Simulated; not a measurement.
# Band gap of Bi2Te2Pb4S5 (Unnamed) from density functionals to GW

Aim: the gap of Bi2Te2Pb4S5 (Unnamed) at several levels of theory on one structure, with the time that each takes.

Main program and level: unnamed code; density functionals, hybrids and G0W0, plane waves, PAW.

### Step 1. Starting point

It takes space group R-3m (No. 166, trigonal). Conventional cell: a = 4.245 Å, b = 4.245 Å, c = 71.459 Å, α = 90.00°, β = 90.00°, γ = 120.00°. Nearest to Bi lie 3 S at 3.02 Å and 3 Te at 3.04 Å. Te has 3 Bi at 3.04 Å nearest. Pb has 6 S at 2.98 to 2.99 Å nearest. Nearest to Pb lie 6 S at 2.99 Å. Nearest to S lie 3 Pb at 2.98 Å and 3 Bi at 3.02 Å. Nearest to S lie 6 Pb at 2.99 Å. Farther neighbours and most contacts between anions are not listed.

The cell and positions come from the Crystallography Open Database and are kept as given unless a step says otherwise. Spin-orbit coupling is left out unless a step names it.

The logs state that the PAW files were generated under PBE.

### Step 2. PBE on the 6×6×6 mesh

Levels along a band path and on the mesh show where this functional puts the band edges.

This step: DFT, PBE, plane waves, PAW; PAW set soft_1.

Contents of input.yaml:

```yaml
crystal:
  lattice:
    - [2.12239, 1.2253624378, 23.81981]
    - [-2.12239, 1.2253624378, 23.81981]
    - [0.0, -2.4507248757, 23.81981]
  atoms:
    - { symbol: Bi, position: [0.54632, 0.54632, 0.54632] }
    - { symbol: Bi, position: [0.45368, 0.45368, 0.45368] }
    - { symbol: Te, position: [0.85456, 0.85456, 0.85456] }
    - { symbol: Te, position: [0.14544, 0.14544, 0.14544] }
    - { symbol: Pb, position: [0.92812, 0.92812, 0.92812] }
    - { symbol: Pb, position: [0.07188, 0.07188, 0.07188] }
    - { symbol: Pb, position: [0.3094, 0.3094, 0.3094] }
    - { symbol: Pb, position: [0.6906, 0.6906, 0.6906] }
    - { symbol: S, position: [0.23765, 0.23765, 0.23765] }
    - { symbol: S, position: [0.76235, 0.76235, 0.76235] }
    - { symbol: S, position: [0.61879, 0.61879, 0.61879] }
    - { symbol: S, position: [0.38121, 0.38121, 0.38121] }
    - { symbol: S, position: [0.0, 0.0, 0.0] }
kpoints:
  mp_grid: { grid: [6, 6, 6] }
  band_path:
    path:
      - [[0.0, 0.0, 0.0], [0.5, 0.5, 0.5], [0.83156908, 0.16843092, 0.5]]
      - [[0.5, -0.16843092, 0.16843092], [0.5, 0.0, 0.0], [0.0, 0.0, 0.0], [0.33421546, -0.33421546, 0.0]]
      - [[0.66578454, 0.0, 0.33421546], [0.5, 0.0, 0.5], [0.0, 0.0, 0.0]]
    npoints: 10
hamiltonian:
  xc: pbe
  pseudopotentials: { kind: paw, paw: { folder: soft_1 } }
scf:
  occupations: { method: fermi_dirac, width: 0.02 }
  n_extra_bands: 8
output:
  eigenvalues: true
  forces: true
  stress: true
  write_density: true
  write_potential: true
  elf: true
  volumetric_format: npy
```

The run is started by

```
dft run input.yaml --threads 2 --pin off --max-ram 92160MiB --backend cuda --events-out ev --progress --plain --runs-dir out --devices 1 --max-vram 13GiB
```

Numbers of over 12 decimals in the logs are rounded to 6 here.

The program printed:

```text
basis.fft_grid_basis auto: the FFT boxes are laid along the combinations [[1, -1, 0], [0, 1, 0], [0, -1, 1]] of the cell's own vectors, 4.245, 23.946 and 4.245 Å long. The dense box has 30×162×30 points. Along the cell's own vectors, as sized, it would have 162×162×162, 29.16 times as many. Of the 12 symmetry operations that the crystal satisfies within crystal.symmetry.tolerance (time reversal apart; of a slab, thos [...]
scf.n_extra_bands = 8 over 74 filled bands (N_el = 148.0): the run solves 82 bands
GPUs: using 1 of 1 available (devices: 1).
Engine: dft, x86_64-unknown-linux-gnu
Pseudopotentials: kind: paw
Pseudopotential: Bi, paw, valence charge 15, recommended cutoff 420 eV (normal), soft_1/Bi.paw
Pseudopotential: Te, paw, valence charge 16, recommended cutoff 420 eV (normal), soft_1/Te.paw
Pseudopotential: Pb, paw, valence charge 14, recommended cutoff 420 eV (normal), soft_1/Pb.paw
Pseudopotential: S, paw, valence charge 6, recommended cutoff 420 eV (normal), soft_1/S.paw
Functional definition: PBE
  parameter kappa = 0.804
  parameter beta = 0.066725
  exchange = pbe_x(kappa = kappa, mu = beta*pi^2/3)
  correlation = pbe_c(beta = beta)
device memory: the entry about to start is reckoned to put 4.8 GiB on a device that reports 55.7 GiB free (of which the cap on the GPU budget leaves the run 13.0 GiB)
GPU FFT provider: cuFFT
GPU libraries: cuBLAS 13.8.2, cuFFT 12.4.0, cuSOLVER 12.3.4
Crystal: 13 atoms, lattice volume = 371.689 Å³
Basis set: ecut = 420 eV, 7219 PW (Γ), FFT grids on a1−a2, a2, −a2+a3, exchange–correlation on 60×324×60 points (8 copies of the dense FFT grid, shifted against one another)
Bands: 82, of which v1, the nominal top of the filled ones, is band 74 counted from 1 (73 counted from 0)
Symmetry: 12 space group operations
Space group: R-3m (ITA 166), of the structure as read, at distance tolerance 7.2e-5 Å
k-points: 32 of 216
Non-local potential: Bi, projectors of the file, l = 0: 2, l = 1: 2, l = 2: 2, l = 3: 1
Non-local potential: Te, projectors of the file, l = 0: 2, l = 1: 2, l = 2: 2, l = 3: 1
Non-local potential: Pb, projectors of the file, l = 0: 2, l = 1: 2, l = 2: 2, l = 3: 1
Non-local potential: S, projectors of the file, l = 0: 2, l = 1: 2, l = 2: 1
PAW form: soft (Blöchl's): semilocal exchange-correlation on the pseudo side does not see the compensation charge
PAW one-centre angular grid: Bi, 590 points (default); XC on 64 Gauss nodes
PAW one-centre angular grid: Te, 590 points (default); XC on 64 Gauss nodes
PAW one-centre angular grid: Pb, 590 points (default); XC on 64 Gauss nodes
PAW one-centre angular grid: S, 110 points (default); XC on 64 Gauss nodes
Initial density: superposition of atomic densities (chi_scale 0.1, normalization cell, long waves of neutral atoms (reshape's long-wave potential 7.55 eV rms, cloud 2.53 Å wide))
Initial wavefunctions: pseudopotential atomic-orbital guess
GPU buffer pool allocated for 145800 grid points (all kernels)
GPU transforms: local potential and band sums: pruned to the plane-wave sphere, on 30×162×30
Functional: x = pbe(κ = 0.804, μ = 0.219515), c = pbe(β = 0.066725)
SCF iter   1: F=—  HF=-90911.678538 eV  |F-HF|=—  |Δ(HF+E_count)|=         —  Δρ=2.72e-2  dr2=6.46e0  ethr=3.10e-3  ⟨swp⟩=7.4  Hψ=11630  notcnv=0
preconditioner: auto → Resta (q_TF=auto, 2.340 Å⁻¹)  ε∞=4.0  [insulator: Δε(μ)=0.699 eV  Ē_g=11.490 eV  σ=0.020 eV  W_gap=1.00  n_scr=88 (ndim 8)  ℏωp=20.0 eV  f_vac=0.001  D(μ)=0.00/eV (n_scr^D=0)  ε∞_Penn≈4.0]
SCF iter   2: F=—  HF=-90910.262605 eV  |F-HF|=—  |Δ(HF+E_count)|=    1.42e0  Δρ=1.32e-2  dr2=1.23e0  ethr=3.10e-3  ⟨swp⟩=2.9  Hψ=3867  notcnv=0  defer=65
SCF iter   3: F=—  HF=-90910.020745 eV  |F-HF|=—  |Δ(HF+E_count)|=   2.42e-1  Δρ=3.88e-3  dr2=9.02e-2  ethr=8.30e-4  ⟨swp⟩=3.0  Hψ=3747  notcnv=0  defer=65
SCF iter   4: F=—  HF=-90910.027086 eV  |F-HF|=—  |Δ(HF+E_count)|=   6.34e-3  Δρ=9.37e-4  dr2=1.44e-2  ethr=6.09e-5  ⟨swp⟩=3.6  Hψ=4869  notcnv=0  defer=66
SCF iter   5: F=—  HF=-90910.028722 eV  |F-HF|=—  |Δ(HF+E_count)|=   1.64e-3  Δρ=2.63e-4  dr2=5.27e-4  ethr=9.71e-6  ⟨swp⟩=2.0  Hψ=4011  notcnv=0  defer=66
SCF iter   6: F=—  HF=-90910.028961 eV  |F-HF|=—  |Δ(HF+E_count)|=   2.39e-4  Δρ=9.62e-5  dr2=1.18e-4  ethr=3.56e-7  ⟨swp⟩=2.3  Hψ=4663  notcnv=0  defer=66
SCF iter   7: F=—  HF=-90910.029008 eV  |F-HF|=—  |Δ(HF+E_count)|=   4.70e-5  Δρ=3.30e-5  dr2=9.47e-6  ethr=7.97e-8  ⟨swp⟩=2.0  Hψ=3433  notcnv=0  defer=66
SCF iter   8: F=—  HF=-90910.029453 eV  |F-HF|=—  |Δ(HF+E_count)|=   4.45e-4  Δρ=1.09e-5  dr2=1.14e-6  ethr=6.40e-9  ⟨swp⟩=2.4  Hψ=4250  notcnv=0  defer=66
SCF iter   9: F=-90910.029453 eV  HF=-90910.029453 eV  |F-HF|=9.02e-8  |Δ(HF+E_count)|=   5.33e-7  Δρ=3.23e-6  dr2=6.89e-8  ethr=6.76e-11  ⟨swp⟩=17.2  Hψ=27756  notcnv=0
SCF 1 converged in 9 iterations: F = -90910.029453 eV  dr2 = 6.89e-8
[...]
device memory: the entry about to start is reckoned to put 3.8 GiB on a device that reports 52.3 GiB free (of which the cap on the GPU budget leaves the run 13.0 GiB)
NSCF: frozen V_eff on 73 k-points
SCF converged after 9 iterations
Free energy (F): -90910.029453 eV
Harris-Foulkes:  -90910.029453 eV  (|F-HF|=9.02e-8)
Internal energy: -90910.029453 eV  (E = F + TS)
E sigma→0 (E₀):  -90910.029453 eV
Entropy (-TS):   -0.000000 eV (-0.000 meV/atom)
Fermi energy:    8.549283 eV
--- Per-component energies (eV) ---
  E_band       = -992.993365
  E_kinetic    = 2538.394104
  E_local      = -11774.204488  (includes V_loc(G=0)·N_el)
  E_nonlocal   = 2341.136013
  E_hartree    = 4908.784176
  E_xc         = -1819.766259
  E_vxc        = -1434.589866  (∫ρ·V_xc dr)
  E_paw        = -75267.895428  (= ΣΔE_a)
  E_vpaw       = -2481.291322  (= ΣTr[D̂ρ^β])
  E_aug_tail   = 0.000565  (compensation charges beyond the density's cutoff)
  E_ewald      = -11836.478137
  E_smearing   = -0.000000  (= −TS)
  E_closure    = 0.000000  (closes the sum)
  Σ components = -90910.029453   (vs F -90910.029453, Δ=0.00e0)
--- Forces (eV/Å), atoms counted from 1 ---
  atom   1  Bi    -0.00000000    -0.00000000     0.03150664
  atom   2  Bi     0.00000000     0.00000000    -0.03150664
  atom   3  Te    -0.00000000     0.00000000    -0.02521726
  atom   4  Te     0.00000000    -0.00000000     0.02521726
  atom   5  Pb     0.00000000     0.00000000    -0.02765773
  atom   6  Pb    -0.00000000    -0.00000000     0.02765773
  atom   7  Pb     0.00000000     0.00000000    -0.01050657
  atom   8  Pb    -0.00000000    -0.00000000     0.01050657
  atom   9  S     -0.00000000    -0.00000000     0.00766667
  atom  10  S      0.00000000     0.00000000    -0.00766667
  atom  11  S     -0.00000000    -0.00000000     0.01281476
  atom  12  S      0.00000000     0.00000000    -0.01281476
  atom  13  S     -0.00000000    -0.00000000     0.00000000
  max |Σ_I F_I| component: 8.67e-18 eV/Å
--- Stress (GPa, compression-positive) ---
        1.068986       0.000000       0.000000
        0.000000       1.068986      -0.000000
        0.000000      -0.000000       1.143625
  P = ⅓ Tr σ = 1.0939 GPa (10.939 kbar)
--- Band table (eV; the first three rows and the last of 32) ---
  k-point 0: bands = [... 70 lower, 7.5363, 7.5923, 7.7980, 8.3454, 8.7522, 9.3886, 9.7658, 9.8784, ... 4 higher]
  k-point 1: bands = [... 70 lower, 7.3914, 7.5095, 7.5292, 7.9783, 9.4563, 9.8115, 10.1002, 10.2297, ... 4 higher]
  k-point 2: bands = [... 70 lower, 7.1417, 7.2187, 7.4647, 7.9503, 9.3605, 9.9074, 10.2625, 10.4244, ... 4 higher]
  k-point 31: bands = [... 70 lower, 7.5358, 7.5358, 8.0168, 8.1415, 9.0053, 9.1174, 9.8967, 9.9009, ... 4 higher]
```

Elapsed: 12 s, on 1 × NVIDIA H100 80GB HBM3 (shared by 6 runs) with 2 threads of AMD EPYC 7R13 (Zen 3), shared host; peak memory 1.4 GiB; 15 s of CPU time.

Reading the cycles: dr2 is the Hartree energy of the density residual (eV), the measure of convergence; HF is the Harris–Foulkes estimate of the energy, which meets the free energy F at convergence.

Numbers from this step:

| Item | Value |
| --- | --- |
| pressure | 1.094 GPa |
| filled bands | 74 |
| gap | 0.4067 eV |
| valence top at | Γ |
| conduction bottom at | Γ |
| least direct gap | 0.4067 eV |

Over mesh and path the gap is 0.407 eV, direct, at k = Γ.

### Step 3. r2SCAN on the 6×6×6 mesh

r2SCAN is a meta-GGA: it depends on the kinetic-energy density as well as on the density and its gradient.

This step: DFT, r2SCAN, plane waves, PAW; PAW set soft_1.

Changes to input.yaml since step 2:

```diff
@@ -23,11 +23,16 @@
     path:
-      - [[0.0, 0.0, 0.0], [0.5, 0.5, 0.5], [0.83156908, 0.16843092, 0.5]]
-      - [[0.5, -0.16843092, 0.16843092], [0.5, 0.0, 0.0], [0.0, 0.0, 0.0], [0.33421546, -0.33421546, 0.0]]
-      - [[0.66578454, 0.0, 0.33421546], [0.5, 0.0, 0.5], [0.0, 0.0, 0.0]]
-    npoints: 10
+      - [0.0, 0.0, 0.0]
+      - [0.5, 0.5, 0.5]
+      - [0.83156908, 0.16843092, 0.5]
+      - [0.5, -0.16843092, 0.16843092]
+      - [0.5, 0.0, 0.0]
+      - [0.33421546, -0.33421546, 0.0]
+      - [0.66578454, 0.0, 0.33421546]
+      - [0.5, 0.0, 0.5]
+    npoints: 1
 hamiltonian:
-  xc: pbe
+  xc: r2scan
   pseudopotentials: { kind: paw, paw: { folder: soft_1 } }
 scf:
-  occupations: { method: fermi_dirac, width: 0.02 }
+  occupations: { method: fixed }
   n_extra_bands: 8
@@ -37,5 +42 @@
   stress: true
-  write_density: true
-  write_potential: true
-  elf: true
-  volumetric_format: npy
```

The program printed:

```text
[...]
GPUs: using 1 of 1 available (devices: 1).
[...]
GPU FFT provider: cuFFT
GPU libraries: cuBLAS 13.8.2, cuFFT 12.4.0, cuSOLVER 12.3.4
Crystal: 13 atoms, lattice volume = 371.689 Å³
Basis set: ecut = 500 eV, 9459 PW (Γ), FFT grids on a1−a3, a2−a3, a3, exchange–correlation on 128×128×720 points (64 copies of the dense FFT grid, shifted against one another)
Bands: 82, of which v1, the nominal top of the filled ones, is band 74 counted from 1 (73 counted from 0)
Symmetry: 12 space group operations
[...]
k-points: 32 of 216
[...]
GPU buffer pool allocated for 184320 grid points (all kernels)
[...]
SCF iter   1: F=—  HF=-91045.225698 eV  |F-HF|=—  |Δ(HF+E_count)|=         —  Δρ=2.72e-2  dr2=6.22e0  dr2_τ=1.23e-1  ethr=3.10e-3  ⟨swp⟩=5.5  Hψ=10137  notcnv=0  defer=140
[...]
atom   8  Pb    -0.00000000    -0.00000000     0.01021576
  atom   9  S     -0.00000000    -0.00000000     0.04347525
  atom  10  S      0.00000000     0.00000000    -0.04347525
  atom  11  S     -0.00000000    -0.00000000     0.00995642
  atom  12  S      0.00000000     0.00000000    -0.00995642
  atom  13  S     -0.00000000     0.00000000    -0.00000000
  max |Σ_I F_I| component: 3.47e-17 eV/Å
--- Stress (GPa, compression-positive) ---
        0.217196       0.000000       0.000000
        0.000000       0.217196      -0.000000
        0.000000      -0.000000       0.300728
  P = ⅓ Tr σ = 0.2450 GPa (2.450 kbar)
--- Band table (eV; the first three rows and the last of 32) ---
  k-point 0: bands = [... 70 lower, 7.3172, 7.4829, 7.7046, 8.2274, 8.8811, 9.4618, 9.8720, 9.8933, ... 4 higher]
  k-point 1: bands = [... 70 lower, 7.1631, 7.3328, 7.3643, 7.8338, 9.5646, 9.8891, 10.2060, 10.2561, ... 4 higher]
  k-point 2: bands = [... 70 lower, 6.8999, 7.0631, 7.3208, 7.8176, 9.4709, 10.0133, 10.3772, 10.4743, ... 4 higher]
  k-point 31: bands = [... 70 lower, 7.3168, 7.3168, 7.9215, 8.0651, 9.0862, 9.2134, 9.9129, 9.9129, ... 4 higher]
[key lines of the parts left out:]
SCF converged after 10 iterations
Free energy (F): -91044.163973 eV
Fermi energy:    8.227421 eV
```

The job ended after 17 s (1 × NVIDIA H100 80GB HBM3 (shared by 6 runs) with 2 threads; peak memory 1.6 GiB).

Numbers from this step:

| Property | Result |
| --- | --- |
| pressure | 0.2450 GPa |
| gap | 0.6537 eV |
| valence top at | Γ |
| conduction bottom at | Γ |
| least direct gap | 0.6537 eV |

Over mesh and listed points the gap is 0.654 eV, direct, at k = Γ. r2SCAN against PBE: 0.654 − 0.407 = +0.247 eV. The runs also differ in plane-wave cutoff (420 eV and 500 eV), so how much of this comes from the functional alone is not known.

### Step 4. HSE06 on the 4×4×4 mesh

HSE06 mixes in a quarter of exact exchange at short range.

This step: DFT, HSE06, plane waves, PAW; PAW set soft_1.

Changes to input.yaml since step 3:

```diff
@@ -20,3 +20,3 @@
 kpoints:
-  mp_grid: { grid: [6, 6, 6] }
+  mp_grid: { grid: [4, 4, 4] }
   band_path:
@@ -33,3 +33,3 @@
 hamiltonian:
-  xc: r2scan
+  xc: hse06
   pseudopotentials: { kind: paw, paw: { folder: soft_1 } }
@@ -40,3 +40 @@
   eigenvalues: true
-  forces: true
-  stress: true
```

The program printed:

```text
[...]
GPUs: using 1 of 1 available (devices: 1).
[...]
davidson cushion auto → on  (no smearing: the cushion is to keep the highest requested band from converging to the state above it; pin scf.eigensolver.cushion to override)
[...]
GPU FFT provider: cuFFT
GPU libraries: cuBLAS 13.8.2, cuFFT 12.4.0, cuSOLVER 12.3.4
Crystal: 13 atoms, lattice volume = 371.689 Å³
Basis set: ecut = 420 eV, 7219 PW (Γ), FFT grids on a1−a3, a2−a3, a3
[...]
Fermi energy:    8.066527 eV
[...]
--- Band table (eV; the first three rows and the last of 13) ---
  k-point 0: bands = [... 70 lower, 7.1110, 7.2623, 7.5093, 8.0665, 8.8834, 9.5054, 9.9296, 10.0323, ... 4 higher]
  k-point 1: bands = [... 70 lower, 6.7786, 7.0601, 7.2893, 7.4663, 9.7998, 9.9373, 10.5239, 10.6284, ... 4 higher]
  k-point 2: bands = [... 70 lower, 6.5237, 6.6779, 6.8737, 7.7289, 9.2205, 10.0311, 10.3778, 10.4798, ... 4 higher]
  k-point 12: bands = [... 70 lower, 7.1107, 7.1107, 7.7350, 7.9087, 9.0968, 9.2281, 10.0545, 10.0545, ... 4 higher]
[key lines of the parts left out:]
Free energy (F): -90942.356059 eV
```

Elapsed: 3 min, on 1 × NVIDIA H100 80GB HBM3 (shared by 6 runs) with 2 threads; peak memory 3.1 GiB.

Numbers from this step:

```
gap                     : 0.8169 eV
valence top at          : Γ
conduction bottom at    : Γ
least direct gap        : 0.8169 eV
exact-exchange fraction : 0.25
```

Over mesh and listed points the gap is 0.817 eV, direct, at k = Γ. HSE06 against PBE: 0.817 − 0.407 = +0.410 eV. The runs also differ in mesh (6×6×6 and 4×4×4), so how much of this comes from the functional alone is not known. The program's warnings for this run: metallic iterate.

[end of part 1 of 2]

[Paths, hosts, dates, memory and timing lines, banners, echoed tables and standing remarks are left out of the program output.]

[Logs are printed without paths, hosts, clocks, repeated set-up lines and the standing remarks that a program may print on its own settings, such as how far it seeks lower states.]

[Runs of the session that timed out or met a known fault of the program may be left out.]

[Cells called generated may have been cut or substituted from an entry of the Crystallography Open Database or the Materials Project.]

[Hosts, paths, dates, database ids (printed as entryN), source tags and the programs' standing remarks are cut or masked in the printed files.]

[Where an RPA ε∞ is given, it is that of the G0W0 mesh and is not shown converged in it. Names of k-points follow the symmetry that the program found, which can be lower than the space group named. Band edges on a path are those of the sampled points; other points can move an edge, and change direct to indirect where valleys lie close.]

[Hybrid gaps are those of their k-mesh and are not shown converged in it.]
